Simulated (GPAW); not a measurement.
## Cost against accuracy in the optics of ZnS (Wurtzite-2H)

Settings are changed, step by step, from a base run on ZnS (Wurtzite-2H). The cell comes from an older database entry, whose edges can differ from later determinations, mostly by under a per cent.

Program: GPAW 26.7.0. Level of theory: DFT, LDA, plane-wave PAW (GPAW data sets), scalar-relativistic, RPA, optical limit. Results are calculated unless marked as measured.

The database entry behind the starting cell differs from later determinations by our own check (about 0.4 % short), so it need not match the best structure at ambient conditions.

### 1. The structure

Symmetry: P6_3mc, No. 186, hexagonal system. Conventional cell: a = 3.811 Å, b = 3.811 Å, c = 6.234 Å, α = 90.00°, β = 90.00°, γ = 120.00°. Nearest to Zn lie 4 S at 2.31 to 2.40 Å. Nearest to S lie 4 Zn at 2.31 to 2.40 Å. Farther neighbours and most contacts between anions are not listed.

Coordinates:

```
Zn S
1.0
     3.81100    0.00000    0.00000
    -1.90550    3.30042    0.00000
     0.00000    0.00000    6.23400
Zn S
2 2
Direct
  0.66667 0.33333 0.50000
  0.33333 0.66667 0.00000
  0.66667 0.33333 0.88500
  0.33333 0.66667 0.38500
```

### 2. Bands for the response

At the fixed density, many empty bands are solved on the mesh of the response, since the spectrum sums over them.

This step: DFT, LDA, plane-wave PAW (GPAW data sets), scalar-relativistic, bands at fixed density (GPAW 26.7.0).

File nscf.py:

```python
from ase.dft.bandgap import bandgap
from gpaw import GPAW, FermiDirac

calc = GPAW('gs.gpw').fixed_density(kpts={'size': (9, 9, 5), 'gamma': True}, nbands=81, convergence={'bands': 75},
                                    occupations=FermiDirac(0.001), txt='nscf.txt')
print('gap (eV)', bandgap(calc, output=None)[0])
print('direct gap (eV)', bandgap(calc, direct=True, output=None)[0])
print('top band over the Fermi level (eV)', min(calc.get_eigenvalues(kpt=k)[74] for k in range(len(calc.get_ibz_k_points()))) - calc.get_fermi_level())
calc.write('full.gpw', mode='all')
```

Run with:

```console
OMP_NUM_THREADS=1 python nscf.py
```

Numbers of over 12 decimals in the logs are rounded to 6 here.

What it wrote:

```text
Diagonalizing LCAO Hamiltonian
Converting LCAO to pw mode
convergence criteria:
- Maximum integral of absolute [eigenst]ate change: 4e-08 eV^2 / valence electron
maximum number of iterations: 150

SCF iterations
|iter     |      energy | eigst |  dens |
|iter:   1||             | +4.09 |       |
|iter:   2||             | +3.00 |       |
|iter:   3||             | +2.25 |       |
[...]
|iter:  24||             | -6.88 |       |
|iter:  25||             | -7.21 |       |
|iter:  26||             | -7.58c|       |
SCF steps: 26
  __  _  _
 | _ |_)|_||  |
 |__||  | ||/\| - 26.7.0

Versions:
  Python: 3.12.14
  ASE:    3.29.0
  Numpy:  2.5.5
  Scipy:  1.18.1
  Libxc:  7.0.0

Input parameters:
  mode=PW(ecut=500.0),
  convergence={'bands': 75},
  gpts=array([20, 20, 35]),
  kpts=MonkhorstPack(size=(9, 9, 5), gamma=True),
  maxiter=150,
  nbands=81,
  occupations=Occupations(name='fermi-dirac', width=0.001, fixmagmom=False),
  parallel={},
  xc=XC(name='LDA')

--- standard output ---
gap (eV) 1.990973
direct gap (eV) 1.990973
top band over the Fermi level (eV) 38.749386
```

Elapsed: 5 min, on 1 thread of Arm Neoverse V2, shared host; peak memory 0.31 GiB.

Numbers from this step:

- gap on the k-mesh: 1.991 eV
- direct gap on the mesh: 1.991 eV

### 3. Dielectric function, RPA

Local fields let the induced charge screen the field inside the cell, which as a rule lowers ε, most along directions where the density is uneven.

This step: DFT, LDA, plane-wave PAW (GPAW data sets), scalar-relativistic, RPA, optical limit (GPAW 26.7.0).

File df.py:

```python
from gpaw.response.df import DielectricFunction

df = DielectricFunction('full.gpw', frequencies={'type': 'nonlinear', 'domega0': 0.03, 'omega2': 8},
                        ecut=50,
                        eta=0.15,
                        nbands=75,
                        txt='df.txt')
for direction in ['x', 'z']:
    df.get_dielectric_function(xc='RPA', direction=direction, filename=f'df_{direction}.csv')
```

Run with:

```console
OMP_NUM_THREADS=1 python df.py
```

What it wrote:

```text
Using integrator: PointIntegrator
NonLinearFrequencyDescriptor(from 0.000 to 55.235 eV, 478 points)
Nonperiodic BCs:  [False False False]
Using integrator: PointIntegrator
NonLinearFrequencyDescriptor(from 0.000 to 55.235 eV, 478 points)
Nonperiodic BCs:  [False False False]

Calculating chi0 body with:
    Ground state adapter containing:
    Number of spins: 1
    Number of kpoints: 405
    Number of irreducible kpoints: 50
    Number of completely occupied states: 18
    Number of partially occupied states: 18

    Linear response parametrization:
    q_c: [0.0, 0.0, 0.0]
[...]
Calculating chi0 optical extensions with:
    Ground state adapter containing:
    Number of spins: 1
    Number of kpoints: 405
    Number of irreducible kpoints: 50
    Number of completely occupied states: 18
    Number of partially occupied states: 18

    Linear response parametrization:
    Number of frequency points: 478
    Planewave cutoff: 50.0
    Number of bands: 75
    Number of planewaves: 67
    Broadening (eta): 0.15
Integrating chi0 head and wings.

Symmetries of q_c:
    Direct symmetries (Uq -> q): 6
    Indirect symmetries (TUq -> q): 6
In total 12 allowed symmetries.

50 groups of equivalent kpoints. 87.654321% reduction.

Integral kind: spectral function wings
```

The job ended after 25 s (1 thread; peak memory 0.34 GiB).

Numbers from this step:

```
electronic dielectric constant ε∞, mean over x, y and z (by symmetry where fewer were run) : 5.956
main peak of Im epsilon, first axis                                                        : 5.543 eV
```

The Im ε has structure finer than the step of the table below, so its rows give means over 0.5 eV, whole bins alone (the curve runs from 0 to 14.0 eV). Peaks (eV: height): E ∥ x 5.56: 10.1, 6.66: 8.49; E ∥ z 2.78: 2.66, 4.89: 11.2, 5.37: 11.2, 6.60: 7.85.

Values under the direct gap are tails of Lorentzian lines. Table of Im ε by photon energy; means over each step:

| photon energy (eV) | E ∥ x | E ∥ z |
| --- | --- | --- |
| 0.5 | 0.0307 | 0.0328 |
| 1.0 | 0.0722 | 0.0781 |
| 1.5 | 0.177 | 0.202 |
| 2.0 | 0.665 | 0.760 |
| 2.5 | 0.798 | 1.05 |
| 3.0 | 1.45 | 1.55 |
| 3.5 | 2.76 | 1.96 |
| 4.0 | 3.29 | 3.78 |
| 4.5 | 6.32 | 6.73 |
| 5.0 | 7.65 | 9.82 |
| 5.5 | 9.37 | 8.73 |
| 6.0 | 6.51 | 5.96 |
| 6.5 | 7.64 | 7.23 |
| 7.0 | 7.32 | 6.83 |
| 7.5 | 5.79 | 5.19 |
| 8.0 | 4.45 | 4.54 |
| 8.5 | 4.15 | 4.33 |
| 9.0 | 3.91 | 3.53 |
| 9.5 | 3.19 | 3.01 |
| 10.0 | 2.80 | 2.58 |
| 10.5 | 2.72 | 2.61 |
| 11.0 | 2.32 | 1.96 |
| 11.5 | 1.65 | 2.01 |
| 12.0 | 1.64 | 1.58 |
| 12.5 | 1.29 | 1.06 |
| 13.0 | 1.17 | 1.04 |
| 13.5 | 1.03 | 1.12 |

### 4. Scissors of 0.4 eV

The gap is opened by hand; the transitions move up and the static response falls.

Changes to df.py since step 3:

```diff
@@ -6,2 +6,3 @@
                         nbands=75,
+                        eshift=0.4,
                         txt='df.txt')
```

Run with:

```console
OMP_NUM_THREADS=1 python df.py
```

What it wrote:

```text
Using integrator: PointIntegrator
NonLinearFrequencyDescriptor(from 0.000 to 55.235 eV, 478 points)
Nonperiodic BCs:  [False False False]
Using integrator: PointIntegrator
NonLinearFrequencyDescriptor(from 0.000 to 55.235 eV, 478 points)
Nonperiodic BCs:  [False False False]

Calculating chi0 body with:
    Ground state adapter containing:
    Number of spins: 1
    Number of kpoints: 405
    Number of irreducible kpoints: 50
    Number of completely occupied states: 18
    Number of partially occupied states: 18

    Linear response parametrization:
    q_c: [0.0, 0.0, 0.0]
[...]
Calculating chi0 optical extensions with:
    Ground state adapter containing:
    Number of spins: 1
    Number of kpoints: 405
    Number of irreducible kpoints: 50
    Number of completely occupied states: 18
    Number of partially occupied states: 18

    Linear response parametrization:
    Number of frequency points: 478
    Planewave cutoff: 50.0
    Number of bands: 75
    Number of planewaves: 67
    Broadening (eta): 0.15
Integrating chi0 head and wings.

Symmetries of q_c:
    Direct symmetries (Uq -> q): 6
    Indirect symmetries (TUq -> q): 6
In total 12 allowed symmetries.

50 groups of equivalent kpoints. 87.654321% reduction.

Integral kind: spectral function wings
```

The job ended after 25 s (1 thread; peak memory 0.34 GiB).

Numbers from this step:

- electronic dielectric constant ε∞, mean over x, y and z (by symmetry where fewer were run): 5.633
- main peak of Im epsilon, first axis: 5.942 eV

The runs together, line E ∥ x. The Im ε, E ∥ x by photon energy; read off at these points:

| photon energy (eV) | base run | scissors of 0.4 eV |
| --- | --- | --- |
| 0.000 | 0 | 0 |
| 0.250 | 0.0147 | 0.0110 |
| 0.500 | 0.0304 | 0.0225 |
| 0.750 | 0.0483 | 0.0350 |
| 1.000 | 0.0707 | 0.0495 |
| 1.250 | 0.103 | 0.0673 |
| 1.500 | 0.160 | 0.0913 |
| 1.750 | 0.330 | 0.129 |
| 2.000 | 0.926 | 0.210 |
| 2.250 | 0.499 | 0.526 |
| 2.500 | 0.621 | 0.782 |
| 2.750 | 1.80 | 0.484 |
| 2.819 | 2.02 | 0.520 |
| 3.000 | 1.21 | 0.904 |
| 3.250 | 1.51 | 1.93 |
| 3.500 | 2.94 | 1.10 |
| 3.750 | 3.16 | 2.24 |
| 4.000 | 2.94 | 3.19 |
| 4.250 | 4.71 | 2.82 |
| 4.500 | 6.84 | 3.47 |
| 4.750 | 6.77 | 5.56 |
| 5.000 | 7.66 | 6.87 |
| 5.250 | 8.64 | 6.80 |
| 5.500 | 10.0 | 8.28 |
| 5.565 | 10.1 | 8.52 |
| 5.750 | 8.60 | 8.90 |
| 5.918 | 6.58 | 10.1 |
| 6.000 | 5.90 | 9.92 |
| 6.250 | 6.18 | 7.44 |
| 6.500 | 7.88 | 5.71 |
| 6.656 | 8.49 | 6.19 |
| 6.750 | 8.44 | 6.68 |
| 7.000 | 7.38 | 8.43 |
| 7.097 | 6.85 | 8.50 |
| 7.250 | 6.03 | 8.11 |
| 7.500 | 6.17 | 6.85 |
| 7.750 | 4.88 | 5.91 |
| 8.000 | 4.57 | 5.78 |
| 8.250 | 3.97 | 4.68 |
| 8.500 | 4.19 | 4.28 |
| 8.750 | 4.21 | 4.01 |
| 9.000 | 3.85 | 4.31 |
| 9.250 | 3.72 | 4.16 |
| 9.500 | 3.19 | 3.72 |
| 9.750 | 2.66 | 3.65 |
| 10.000 | 2.86 | 2.88 |
| 10.250 | 2.77 | 2.74 |
| 10.500 | 2.67 | 2.88 |
| 10.750 | 2.77 | 2.70 |
| 11.000 | 2.32 | 2.75 |
| 11.250 | 1.77 | 2.68 |
| 11.500 | 1.64 | 2.13 |
| 11.750 | 1.64 | 1.65 |
| 12.000 | 1.66 | 1.65 |
| 12.250 | 1.58 | 1.63 |
| 12.500 | 1.21 | 1.68 |
| 12.750 | 1.19 | 1.44 |
| 13.000 | 1.17 | 1.17 |
| 13.250 | 1.17 | 1.17 |
| 13.500 | 1.02 | 1.17 |
| 13.750 | 0.888 | 1.14 |

ε∞ goes from 5.96 to 5.63 and the main peak goes from 5.54 to 5.94 eV, at about the same cost with the bands' step included (this step alone took 25 s, against 25 s).

The most distinct maxima of the Im ε, E ∥ x (base run) lie at 5.56 and 6.66 eV, the highest at 5.56 eV. 

### 5. Scissors of 0.8 eV

A scissors shift moves all empty bands up rigidly, as a cheap stand-in for the quasiparticle correction.

Changes to df.py since step 4:

```diff
@@ -6,3 +6,3 @@
                         nbands=75,
-                        eshift=0.4,
+                        eshift=0.8,
                         txt='df.txt')
```

Run with:

```console
OMP_NUM_THREADS=1 python df.py
```

What it wrote:

```text
Using integrator: PointIntegrator
NonLinearFrequencyDescriptor(from 0.000 to 55.235 eV, 478 points)
Nonperiodic BCs:  [False False False]
Using integrator: PointIntegrator
NonLinearFrequencyDescriptor(from 0.000 to 55.235 eV, 478 points)
Nonperiodic BCs:  [False False False]

Calculating chi0 body with:
    Ground state adapter containing:
    Number of spins: 1
    Number of kpoints: 405
    Number of irreducible kpoints: 50
    Number of completely occupied states: 18
    Number of partially occupied states: 18

    Linear response parametrization:
    q_c: [0.0, 0.0, 0.0]
[...]
Calculating chi0 optical extensions with:
    Ground state adapter containing:
    Number of spins: 1
    Number of kpoints: 405
    Number of irreducible kpoints: 50
    Number of completely occupied states: 18
    Number of partially occupied states: 18

    Linear response parametrization:
    Number of frequency points: 478
    Planewave cutoff: 50.0
    Number of bands: 75
    Number of planewaves: 67
    Broadening (eta): 0.15
Integrating chi0 head and wings.

Symmetries of q_c:
    Direct symmetries (Uq -> q): 6
    Indirect symmetries (TUq -> q): 6
In total 12 allowed symmetries.

50 groups of equivalent kpoints. 87.654321% reduction.

Integral kind: spectral function wings
```

It took 26 s on 1 thread; peak memory 0.34 GiB.

Numbers from this step:

* electronic dielectric constant ε∞, mean over x, y and z (by symmetry where fewer were run): 5.357
* main peak of Im epsilon, first axis: 6.342 eV

The Im ε, E ∥ x has structure finer than the step of the table below, so its rows give means over 0.5 eV, whole bins alone (the curve runs from 0 to 14.0 eV). Peaks (eV: height): base run 5.56: 10.1, 6.66: 8.49; scissors of 0.8 eV 6.33: 10.2, 7.50: 8.51.

The runs together, line E ∥ x. The Im ε, E ∥ x by photon energy; means over each step:

| photon energy (eV) | base run | scissors of 0.8 eV |
| --- | --- | --- |
| 0.5 | 0.0307 | 0.0175 |
| 1.0 | 0.0722 | 0.0376 |
| 1.5 | 0.177 | 0.0647 |
| 2.0 | 0.665 | 0.114 |
| 2.5 | 0.798 | 0.359 |
| 3.0 | 1.45 | 0.656 |
| 3.5 | 2.76 | 1.33 |
| 4.0 | 3.29 | 1.62 |
| 4.5 | 6.32 | 3.04 |
| 5.0 | 7.65 | 4.38 |
| 5.5 | 9.37 | 6.86 |
| 6.0 | 6.51 | 8.51 |
| 6.5 | 7.64 | 8.77 |
| 7.0 | 7.32 | 6.25 |
| 7.5 | 5.79 | 8.19 |
| 8.0 | 4.45 | 6.50 |
| 8.5 | 4.15 | 5.31 |
| 9.0 | 3.91 | 4.20 |
| 9.5 | 3.19 | 4.22 |
| 10.0 | 2.80 | 3.72 |
| 10.5 | 2.72 | 2.87 |
| 11.0 | 2.32 | 2.81 |
| 11.5 | 1.65 | 2.71 |
| 12.0 | 1.64 | 1.96 |
| 12.5 | 1.29 | 1.65 |
| 13.0 | 1.17 | 1.58 |
| 13.5 | 1.03 | 1.20 |

ε∞ goes from 5.96 to 5.36 and the main peak goes from 5.54 to 6.34 eV, at about the same cost with the bands' step included (this step alone took 26 s, against 25 s).

### 6. Scissors of 1.2 eV

Changes to df.py since step 5:

```diff
@@ -6,3 +6,3 @@
                         nbands=75,
-                        eshift=0.8,
+                        eshift=1.2,
                         txt='df.txt')
```

Run with:

```console
OMP_NUM_THREADS=1 python df.py
```

What it wrote:

```text
Using integrator: PointIntegrator
NonLinearFrequencyDescriptor(from 0.000 to 55.235 eV, 478 points)
Nonperiodic BCs:  [False False False]
Using integrator: PointIntegrator
NonLinearFrequencyDescriptor(from 0.000 to 55.235 eV, 478 points)
Nonperiodic BCs:  [False False False]

Calculating chi0 body with:
    Ground state adapter containing:
    Number of spins: 1
    Number of kpoints: 405
    Number of irreducible kpoints: 50
    Number of completely occupied states: 18
    Number of partially occupied states: 18

    Linear response parametrization:
    q_c: [0.0, 0.0, 0.0]
[...]
Calculating chi0 optical extensions with:
    Ground state adapter containing:
    Number of spins: 1
    Number of kpoints: 405
    Number of irreducible kpoints: 50
    Number of completely occupied states: 18
    Number of partially occupied states: 18

    Linear response parametrization:
    Number of frequency points: 478
    Planewave cutoff: 50.0
    Number of bands: 75
    Number of planewaves: 67
    Broadening (eta): 0.15
Integrating chi0 head and wings.

Symmetries of q_c:
    Direct symmetries (Uq -> q): 6
    Indirect symmetries (TUq -> q): 6
In total 12 allowed symmetries.

50 groups of equivalent kpoints. 87.654321% reduction.

Integral kind: spectral function wings
```

Wall time 25 s (1 thread); peak memory 0.34 GiB.

This step gave:

- electronic dielectric constant ε∞, mean over x, y and z (by symmetry where fewer were run): 5.115
- main peak of Im epsilon, first axis: 6.743 eV

The runs together, line E ∥ x. Im ε, E ∥ x against photon energy; read off at these points:

| photon energy (eV) | base run | scissors of 1.2 eV |
| --- | --- | --- |
| 0.000 | 0 | 0 |
| 0.250 | 0.0147 | 0.00686 |
| 0.500 | 0.0304 | 0.0139 |
| 0.750 | 0.0483 | 0.0213 |
| 1.000 | 0.0707 | 0.0293 |
| 1.250 | 0.103 | 0.0382 |
| 1.500 | 0.160 | 0.0485 |
| 1.750 | 0.330 | 0.0608 |
| 2.000 | 0.926 | 0.0763 |
| 2.250 | 0.499 | 0.0975 |
| 2.500 | 0.621 | 0.130 |
| 2.750 | 1.80 | 0.197 |
| 2.819 | 2.02 | 0.230 |
| 3.000 | 1.21 | 0.426 |
| 3.250 | 1.51 | 0.910 |
| 3.500 | 2.94 | 0.491 |
| 3.750 | 3.16 | 0.748 |
| 4.000 | 2.94 | 1.99 |
| 4.250 | 4.71 | 1.12 |
| 4.500 | 6.84 | 1.85 |
| 4.750 | 6.77 | 3.06 |
| 5.000 | 7.66 | 2.97 |
| 5.250 | 8.64 | 3.18 |
| 5.500 | 10.0 | 5.15 |
| 5.565 | 10.1 | 5.69 |
| 5.750 | 8.60 | 6.94 |
| 6.000 | 5.90 | 6.76 |
| 6.250 | 6.18 | 8.03 |
| 6.500 | 7.88 | 8.72 |
| 6.656 | 8.49 | 9.75 |
| 6.750 | 8.44 | 10.1 |
| 7.000 | 7.38 | 8.09 |
| 7.250 | 6.03 | 5.75 |
| 7.500 | 6.17 | 6.39 |
| 7.750 | 4.88 | 8.24 |
| 7.907 | 4.65 | 8.51 |
| 8.000 | 4.57 | 8.35 |
| 8.250 | 3.97 | 7.15 |
| 8.500 | 4.19 | 5.96 |
| 8.750 | 4.21 | 6.06 |
| 9.000 | 3.85 | 4.77 |
| 9.250 | 3.72 | 4.49 |
| 9.500 | 3.19 | 4.01 |
| 9.750 | 2.66 | 4.29 |
| 10.000 | 2.86 | 4.22 |
| 10.250 | 2.77 | 3.80 |
| 10.500 | 2.67 | 3.74 |
| 10.750 | 2.77 | 3.06 |
| 11.000 | 2.32 | 2.72 |
| 11.250 | 1.77 | 2.91 |
| 11.500 | 1.64 | 2.77 |
| 11.750 | 1.64 | 2.74 |
| 12.000 | 1.66 | 2.77 |
| 12.250 | 1.58 | 2.25 |
| 12.500 | 1.21 | 1.71 |
| 12.750 | 1.19 | 1.66 |
| 13.000 | 1.17 | 1.65 |
| 13.250 | 1.17 | 1.70 |
| 13.500 | 1.02 | 1.53 |
| 13.750 | 0.888 | 1.21 |

ε∞ goes from 5.96 to 5.12 and the main peak goes from 5.54 to 6.74 eV, at about the same cost with the bands' step included (this step alone took 25 s, against 25 s).

(Continued in part 2 of 2.)

[Machine, clock and banner lines and Python warnings are left out of the logs.]

[Logs are printed without paths, hosts, clocks, repeated set-up lines and the standing remarks that a program may print on its own settings, such as how far it seeks lower states.]

[Hosts, paths, dates, database ids (printed as entryN), source tags and the programs' standing remarks are cut or masked in the printed files.]
